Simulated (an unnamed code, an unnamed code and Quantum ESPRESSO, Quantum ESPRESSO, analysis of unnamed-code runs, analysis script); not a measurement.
# V_Li in Li2O (Fm-3m): one cell, two programs (unnamed code and Quantum ESPRESSO)

Aim: the levels of V_Li in Li2O (Fm-3m) from two independent programs, on the same model: a cell of 81 host atoms with 1 Li taken out. One script applies the same correction to both.

Main program and level: the unnamed code and Quantum ESPRESSO; two programs on one cell.

## (1) The starting structure

The cell holds 80 atoms: 53 Li and 27 O. Its edges and angles: a = 9.719 Å, b = 9.719 Å, c = 9.719 Å, α = 60.0°, β = 60.0°, γ = 60.0°. It derives from Li2O (space group Fm-3m). Nearest the centre at fractional (0.250, 0.583, 0.583): O53 at 1.98 Å, O26 at 1.98 Å, O44 at 1.98 Å, O50 at 1.98 Å, Li25 at 2.29 Å, Li40 at 2.29 Å, Li16 at 2.29 Å, Li22 at 2.29 Å.

Coordinates:

```xyz
80
Lattice="0.0000 6.8726 6.8726 6.8726 0.0000 6.8726 6.8726 6.8726 0.0000" Properties=species:S:1:pos:R:3 pbc="T T T"
Li    3.4363    3.4363    3.4363
Li    1.1454    1.1454    1.1454
O     0.0000    0.0000    0.0000
Li    5.7272    5.7272    3.4363
Li    3.4363    3.4363    1.1454
O     2.2909    2.2909    0.0000
Li    8.0180    8.0180    3.4363
Li    5.7272    5.7272    1.1454
O     4.5817    4.5817    0.0000
Li    5.7272    3.4363    5.7272
Li    3.4363    1.1454    3.4363
O     2.2909    0.0000    2.2909
Li    5.7272    3.4363    3.4363
O     4.5817    2.2909    2.2909
Li   10.3089    8.0180    5.7272
Li    8.0180    5.7272    3.4363
O     6.8726    4.5817    2.2909
Li    8.0180    3.4363    8.0180
Li    5.7272    1.1454    5.7272
O     4.5817    0.0000    4.5817
Li   10.3089    5.7272    8.0180
Li    8.0180    3.4363    5.7272
O     6.8726    2.2909    4.5817
Li   12.5997    8.0180    8.0180
Li   10.3089    5.7272    5.7272
O     9.1634    4.5817    4.5817
Li    3.4363    5.7272    5.7272
Li    1.1454    3.4363    3.4363
O     0.0000    2.2909    2.2909
Li    5.7272    8.0180    5.7272
Li    3.4363    5.7272    3.4363
O     2.2909    4.5817    2.2909
Li    8.0180   10.3089    5.7272
Li    5.7272    8.0180    3.4363
O     4.5817    6.8726    2.2909
Li    5.7272    5.7272    8.0180
Li    3.4363    3.4363    5.7272
O     2.2909    2.2909    4.5817
Li    8.0180    8.0180    8.0180
Li    5.7272    5.7272    5.7272
O     4.5817    4.5817    4.5817
Li   10.3089   10.3089    8.0180
Li    8.0180    8.0180    5.7272
O     6.8726    6.8726    4.5817
Li    8.0180    5.7272   10.3089
Li    5.7272    3.4363    8.0180
O     4.5817    2.2909    6.8726
Li   10.3089    8.0180   10.3089
Li    8.0180    5.7272    8.0180
O     6.8726    4.5817    6.8726
Li   12.5997   10.3089   10.3089
Li   10.3089    8.0180    8.0180
O     9.1634    6.8726    6.8726
Li    3.4363    8.0180    8.0180
Li    1.1454    5.7272    5.7272
O     0.0000    4.5817    4.5817
Li    5.7272   10.3089    8.0180
Li    3.4363    8.0180    5.7272
O     2.2909    6.8726    4.5817
Li    8.0180   12.5997    8.0180
Li    5.7272   10.3089    5.7272
O     4.5817    9.1634    4.5817
Li    5.7272    8.0180   10.3089
Li    3.4363    5.7272    8.0180
O     2.2909    4.5817    6.8726
Li    8.0180   10.3089   10.3089
Li    5.7272    8.0180    8.0180
O     4.5817    6.8726    6.8726
Li   10.3089   12.5997   10.3089
Li    8.0180   10.3089    8.0180
O     6.8726    9.1634    6.8726
Li    8.0180    8.0180   12.5997
Li    5.7272    5.7272   10.3089
O     4.5817    4.5817    9.1634
Li   10.3089   10.3089   12.5997
Li    8.0180    8.0180   10.3089
O     6.8726    6.8726    9.1634
Li   12.5997   12.5997   12.5997
Li   10.3089   10.3089   10.3089
O     9.1634    9.1634    9.1634
```

Screening for the image-charge correction: ε∞ = 2.94, ε0 = 7.43, from a response run on this crystal (DFPT, PBEsol, ph.x of Quantum ESPRESSO) at that run's own cell.

The cell's shortest repeat is 9.7 Å.

## (2) the unnamed code: the charge states

Each charge needs its own total energy at its own relaxed structure. The first state starts from small random displacements of the atoms near the defect, and the others from the structure of a charge already relaxed. A uniform background keeps charged cells neutral.

Method: plane-wave PAW DFT, PBEsol. One state in full; the table below says how the others differ.

File input.yaml:

```yaml
crystal:
  lattice:
    - [0.0, 6.8725859232, 6.8725859232]
    - [6.8725859232, 0.0, 6.8725859232]
    - [6.8725859232, 6.8725859232, 0.0]
  atoms:
    - { symbol: Li, position: [0.25, 0.25, 0.25] }
    - { symbol: Li, position: [0.0833333333, 0.0833333333, 0.0833333333] }
[... 13 atom lines left out ...]
    - { symbol: Li, position: [0.0857274575, 0.4160275697, 0.7538790288] }
[... 5 atom lines left out ...]
    - { symbol: Li, position: [0.0783409521, 0.7506001285, 0.421862773] }
[... 2 atom lines left out ...]
    - { symbol: Li, position: [0.079516729, 0.7476167413, 0.7556945592] }
    - { symbol: O, position: [0.0029224029, 0.6660891182, 0.6609496518] }
[... 3 atom lines left out ...]
    - { symbol: Li, position: [0.5772061621, 0.2518734544, 0.584270525] }
[... 8 atom lines left out ...]
    - { symbol: Li, position: [0.5826394864, 0.5820747587, 0.5793619024] }
    - { symbol: Li, position: [0.4175983997, 0.4107204, 0.4206110729] }
[... 2 atom lines left out ...]
    - { symbol: Li, position: [0.4143234881, 0.4137983319, 0.7490258153] }
    - { symbol: O, position: [0.3305491859, 0.3292587992, 0.6716859232] }
[... 4 atom lines left out ...]
    - { symbol: Li, position: [0.4203890322, 0.7529323051, 0.4112981323] }
    - { symbol: O, position: [0.3356280669, 0.6697056786, 0.3341452471] }
[... 2 atom lines left out ...]
    - { symbol: O, position: [0.3365708837, 0.670499702, 0.664305947] }
[... 26 atom lines left out ...]
    - { symbol: O, position: [0.6666666667, 0.6666666667, 0.6666666667] }
total_charge: -1
basis:
  ecutwfc: 420
  xc_grid: 2
hamiltonian:
  xc: pbesol
  pseudopotentials: { kind: paw, paw: { folder: soft_1 }, xc_functional: pbe }
kpoints:
  mp_grid: { grid: [1, 1, 1], shift: [0.25, 0.25, 0.25] }
scf:
  occupations: { method: fixed }
  max_iter: 100
output:
  forces: true
  eigenvalues: unsolved
  write_density: true
  write_potential: true
  volumetric_format: npy
relax:
  f_tol: 0.02
  max_steps: 70
```

Run with:

```
$ dft run input.yaml --threads 4 --pin off --max-ram 16015MiB --backend cpu --events-out ev --progress --plain --runs-dir out
```

Numbers of over 12 decimals in the logs are rounded to 6 here.

Log:

```text
[... repeated set-up lines and file paths are left out, and long positions are rounded to six places ...]
settings of this run that can trade accuracy for cost: output.eigenvalues: unsolved. Do not mix this run's numbers with those of runs without the same settings; the input reference describes each key
The last accepted step is kept in <dir> (removed where the run ends without a failure and the disk answers)
Engine: dft, x86_64-unknown-linux-gnu
Pseudopotentials: kind: paw
Pseudopotential: Li, paw, valence charge 3, recommended cutoff 420 eV (normal), soft_1/Li.paw
Pseudopotential: O, paw, valence charge 6, recommended cutoff 420 eV (normal), soft_1/O.paw
Functional definition: PBEsol
  exchange = pbesol_x
  correlation = pbesol_c
Crystal: 80 atoms, lattice volume = 649.218 Å³
Basis set: ecut = 420 eV, 12627 PW (Γ), exchange–correlation on 144×144×144 points (8 copies of the dense FFT grid, shifted against one another)
[...]
atoms:
    - { symbol: Li, position: [0.247179, 0.250671, 0.251005] }
    - { symbol: Li, position: [0.082637, 0.083968, 0.084321] }
[...]
- { symbol: Li, position: [0.100929, 0.433936, 0.732993] }
[...]
- { symbol: Li, position: [0.100807, 0.732639, 0.434270] }
[...]
- { symbol: Li, position: [0.100450, 0.732795, 0.733310] }
    - { symbol: O, position: [-0.015362, 0.671597, 0.672119] }
[...]
- { symbol: Li, position: [0.399402, 0.433956, 0.434430] }
    [... 2 atoms left out ...]
    - { symbol: Li, position: [0.400176, 0.433178, 0.733449] }
    - { symbol: O, position: [0.338576, 0.317670, 0.672053] }
    [... 4 atoms left out ...]
    - { symbol: Li, position: [0.399918, 0.732864, 0.433846] }
    - { symbol: O, position: [0.338560, 0.671604, 0.318152] }
    [... 2 atoms left out ...]
    - { symbol: O, position: [0.338507, 0.671551, 0.671998] }
    [... 27 atoms left out ...]
settings of this run that can trade accuracy for cost: output.eigenvalues: unsolved. Do not mix this run's numbers with those of runs without the same settings; the input reference describes each key
[key lines of the parts left out:]
SCF converged after 3 iterations
Free energy (F): -25977.148097 eV
Fermi energy:    2.844093 eV
```

The job ended after 33 s (4 threads of Intel Xeon Platinum 8488C (Sapphire Rapids), shared host; peak memory 1.1 GiB).

The runs, on 4 threads of Intel Xeon Platinum 8488C (Sapphire Rapids), shared host:

| charge | moment held (μB) | k-points | occupations | outcome | force calls | largest force component (eV/Å) | time |
| --- | --- | --- | --- | --- | --- | --- | --- |
| −1 | no spin | one point at (¼, ¼, ¼) | fixed | converged | 5 | 0.0091 | 33 s |
| +1 | no spin | one point at (¼, ¼, ¼) | fixed | not converged | - | - | 34 s |
| +1 | no spin | one point at (¼, ¼, ¼) | 0.01 eV wide | converged | 3 | 0.011 | 25 s |
| +1 | 2 | one point at (¼, ¼, ¼) | fixed | converged | 2 | 0.016 | 43 s |
| 0 | 1 | one point at (¼, ¼, ¼) | fixed | converged | 4 | 0.0093 | 1.7 min |

## (3) Quantum ESPRESSO: the charge states

Each charge needs its own total energy at its own relaxed structure. Quantum ESPRESSO starts from the structures that the unnamed code relaxed in the same cell. A uniform background keeps charged cells neutral.

Method: Quantum ESPRESSO plane-wave DFT, PBEsol, GBRV 1.5 PBEsol potentials. One state in full; the table below says how the others differ.

File pw.in:

```
&CONTROL
  calculation = 'relax'
  prefix = 'pwscf'
  outdir = './tmp'
  pseudo_dir = './pseudo'
  tprnfor = .true.
  disk_io = 'low'
  nstep = 70
  forc_conv_thr = 0.00078
  etot_conv_thr = 0.0001
/
&SYSTEM
  ibrav = 0
  nat = 80
  ntyp = 2
  ecutwfc = 40
  ecutrho = 324
  nbnd = 165
  occupations = 'fixed'
  tot_charge = -1
  nosym = .true.
/
&ELECTRONS
  conv_thr = 8d-08
  electron_maxstep = 100
  mixing_beta = 0.5
/
&IONS
  ion_dynamics = 'bfgs'
/
ATOMIC_SPECIES
Li     6.9400 li_pbesol_v1.4.uspp.F.UPF
O     15.9990 o_pbesol_v1.2.uspp.F.UPF
CELL_PARAMETERS angstrom
   0.0000000000    6.8725859232    6.8725859232
   6.8725859232    0.0000000000    6.8725859232
   6.8725859232    6.8725859232    0.0000000000
ATOMIC_POSITIONS crystal
Li     0.2471789487    0.2506709583    0.2510052715
Li     0.0826366127    0.0839681590    0.0843210137
[... 13 atom lines left out ...]
Li     0.1009292638    0.4339358245    0.7329926595
[... 1 atom line left out ...]
Li     0.2519671579    0.9152286767    0.2472549558
[... 2 atom lines left out ...]
Li     0.2520616622    0.9150593250    0.5856645903
Li     0.1008074414    0.7326389188    0.4342695902
[... 2 atom lines left out ...]
Li     0.1004497470    0.7327949997    0.7333096853
O     -0.0153623898    0.6715974610    0.6721191117
[... 13 atom lines left out ...]
Li     0.3994016375    0.4339555369    0.4344297757
[... 2 atom lines left out ...]
Li     0.4001760718    0.4331784715    0.7334491045
O      0.3385760545    0.3176698770    0.6720527785
[... 4 atom lines left out ...]
Li     0.3999184797    0.7328635592    0.4338457996
O      0.3385601119    0.6716040555    0.3181521021
[... 2 atom lines left out ...]
O      0.3385073203    0.6715507899    0.6719975577
[... 26 atom lines left out ...]
O      0.6664068702    0.6667959932    0.6672347510
K_POINTS crystal
1
0.25 0.25 0.25 1.0
```

File pp_potential.in:

```
&INPUTPP
  prefix = 'pwscf'
  outdir = './tmp'
  filplot = 'potential.dat'
  plot_num = 11
/
&PLOT
  nfile = 1
  filepp(1) = 'potential.dat'
  iflag = 3
  output_format = 6
  fileout = 'potential.cube'
/
```

Run with:

```
$ OMP_NUM_THREADS=1 mpirun -n 4 pw.x -in pw.in > pw.out
$ OMP_NUM_THREADS=1 mpirun -n 4 pp.x -in pp_potential.in > pp_potential.out
```

Log:

```text
[shortened: banners, details of potentials and solvers, and blank lines are left out]
     one sub-group per band group will be used
     scalapack distributed-memory algorithm (size of sub-group:  2*  2 procs)
     bravais-lattice index     =            0
     lattice parameter (alat)  =      18.3668  a.u.
     unit-cell volume          =    4381.1400 (a.u.)^3
     number of atoms/cell      =           80
     number of atomic types    =            2
     number of electrons       =       322.00
     number of Kohn-Sham states=          165
     kinetic-energy cutoff     =      40.0000  Ry
     charge density cutoff     =     324.0000  Ry
     scf convergence threshold =      8.0E-08
     mixing beta               =       0.5000
     number of iterations used =            8  plain     mixing
     energy convergence thresh.=      1.0E-04
     force convergence thresh. =      7.8E-04
     Exchange-correlation= SLA  PW   PSX  PSC
                           (   1   4  10   8   0   0   0)
[...]
total energy              =   -1638.44307351 Ry
     estimated scf accuracy    <       0.00000011 Ry
     iteration # 13     ecut=    40.00 Ry     beta= 0.50
[...]
k = 0.1768 0.1768 0.1768 ( 18717 PWs)   bands (ev):
   -39.5540 -39.5127 -39.5031 -39.5028 -39.4784 -39.4736 -39.4734 -39.4631
[...]
highest occupied, lowest unoccupied level (ev):     2.7520    8.2443
!    total energy              =   -1638.44307352 Ry
     estimated scf accuracy    <       0.00000001 Ry
[...]
convergence has been achieved in  13 iterations
     Forces acting on atoms (cartesian axes, Ry/au):
     atom    1 type  1   force =    -0.00015016    0.00014327   -0.00002285
[...]
Total force =     0.001842     Total SCF correction =     0.000035
[...]
bfgs converged in   1 scf cycles and   0 bfgs steps
[...]
End of BFGS Geometry Optimization
     Final energy             =   -1638.4430735173 Ry
[...]
ATOMIC_POSITIONS (crystal)
Li               0.2471789487        0.2506709583        0.2510052715
[...]
JOB DONE.
```

Hardware: 4 MPI ranks.

The runs, on 4 MPI ranks of Intel Xeon Platinum 8488C (Sapphire Rapids), shared host:

| charge | moment held (μB) | k-points | occupations | outcome | force calls | largest force component (eV/Å) |
| --- | --- | --- | --- | --- | --- | --- |
| −1 | no spin | one point at (¼, ¼, ¼) | fixed | converged | 1 | 0.012 |
| +1 | no spin | one point at (¼, ¼, ¼) | 0.01 eV wide | converged | 1 | 0.014 |
| +1 | 2 | one point at (¼, ¼, ¼) | fixed | converged | 1 | 0.018 |
| 0 | 1 | one point at (¼, ¼, ¼) | fixed | converged | 1 | 0.010 |

## (4) Corrections

A charged cell interacts with its periodic copies and the background. The energy of a point charge, screened by the host's static dielectric constant, removes the leading part. The potential at far atoms (Gaussian weight of 0.7 Å), less the host's and less the model's, gives a shift, which enters times the charge. Each program has its own host run, band edges and elemental references.

unnamed code, by state, in eV:

| charge | moment (μB) | energy over the host, electrons at the valence top | point-charge term | shift at far sites | its spread | correction |
| --- | --- | --- | --- | --- | --- | --- |
| −1 | 0 | 206.475 | 0.323 | -0.046 | 0.083 | 0.369 |
| +1 | 0 | 206.750 | 0.323 | -0.264 | 0.059 | 0.060 |
| +1 | 2 | 206.692 | 0.323 | -0.260 | 0.063 | 0.064 |
| 0 | 1 | 206.568 | 0.000 | -0.153 | 0.072 | 0.000 |

Quantum ESPRESSO, by state, in eV:

| charge | moment (μB) | energy over the host, electrons at the valence top | point-charge term | shift at far sites | its spread | correction |
| --- | --- | --- | --- | --- | --- | --- |
| −1 | 0 | 198.999 | 0.323 | -0.046 | 0.074 | 0.369 |
| +1 | 0 | 199.268 | 0.323 | -0.262 | 0.052 | 0.061 |
| +1 | 2 | 199.209 | 0.323 | -0.258 | 0.056 | 0.065 |
| 0 | 1 | 199.089 | 0.000 | -0.152 | 0.064 | 0.000 |

## (5) Side by side

Gap and levels in eV, each from its own valence top; in brackets without the correction:

| program | gap | (+1/0) | (0/−1) |
| --- | --- | --- | --- |
| unnamed code | 4.876 | -0.187 (-0.124) | 0.275 (-0.094) |
| Quantum ESPRESSO | 4.891 | -0.185 (-0.120) | 0.279 (-0.090) |

Formation energies in eV, Fermi level at the valence top, the exchanged atoms taken from or given to their elements:

| charge | unnamed code | Quantum ESPRESSO | difference |
| --- | --- | --- | --- |
| +1 | 3.757 | 3.757 | 0.000 |
| 0 | 3.569 | 3.572 | 0.003 |
| −1 | 3.845 | 3.851 | 0.006 |

## (6) Results

| Item | Value |
| --- | --- |
| difference in the gap | 0.015 eV |
| largest difference in a level | 0.004 eV |
| largest difference in a formation energy | 0.006 eV |

**Reading.** The corrected levels differ by at most 0.004 eV, the gaps by 0.015 eV and the formation energies by 0.006 eV. The unnamed code gives (0/−1) at 0.28 eV from the valence top, in doubt (see the remarks), in a gap of 4.88 eV (charges −1 to +1 were run). Quantum ESPRESSO gives (0/−1) at 0.28 eV from the valence top, in doubt (see the remarks), in a gap of 4.89 eV (charges −1 to +1 were run). On the first structures the forces under Quantum ESPRESSO met the threshold at once (largest component 0.018 eV/Å), so no atom was moved. The remarks that follow take the numbers of the unnamed code. Of the steps between neighbouring charges, (+1/0) (-0.19 eV) lies outside the gap. Where such a step puts a carrier into a host band, it costs more at these k-points than at the band edge (no band-filling term is applied), and its value means little; where the carrier stays bound, the too small gap or a large relaxation puts the step outside. (0/−1) stands at 0.28 eV corrected and at 0.06 eV with the shift of the neutral cell alone; the second value is within 0.25 eV of a band edge or past it. The correction assumes a bound carrier. At charge 0 and +1 the lowest empty level stands within 0.1 eV of the host's valence top or under it, so that hole isn't clearly bound. Under Li-rich conditions the lowest formation energy of the charges run is negative for Fermi levels from 3.85 to 4.88 eV. Under O-rich conditions the lowest formation energy of the charges run is negative for Fermi levels from 1.05 to 4.88 eV. Where the chemical potentials rest on the O2 molecule, as in the limit rich in that element, it is taken at 0 K, with no correction of the binding and no zero-point energy. Core time for the states listed: 16 min with the unnamed code, the first from displaced ideal sites and the others chained to it, on shared hosts. Agreement tests the programs, not the model: both share the functional (unnamed code's PAW files were made with PBE), the cell, the sampling and the correction. What this leaves open: one k-point off the zone centre stands for the whole zone; the host was not tested for a distortion of lower energy; PBEsol makes the gap too small and tends to spread out bound carriers.

[Logs are printed without paths, hosts, clocks, repeated set-up lines and the standing remarks that a program may print on its own settings, such as how far it seeks lower states.]

[Hosts, paths, dates, database ids (printed as entryN), source tags and the programs' standing remarks are cut or masked in the printed files.]

[Where a table of states has a column of steps, it counts the stored structures, which are thinned; the runs took as many ionic steps or more.]

[For some hosts the program warned that the k-mesh of the response run may be too coarse for force constants and the static dielectric constant; such warnings are not shown here.]

[This study's Quantum ESPRESSO runs used version 7.5.]
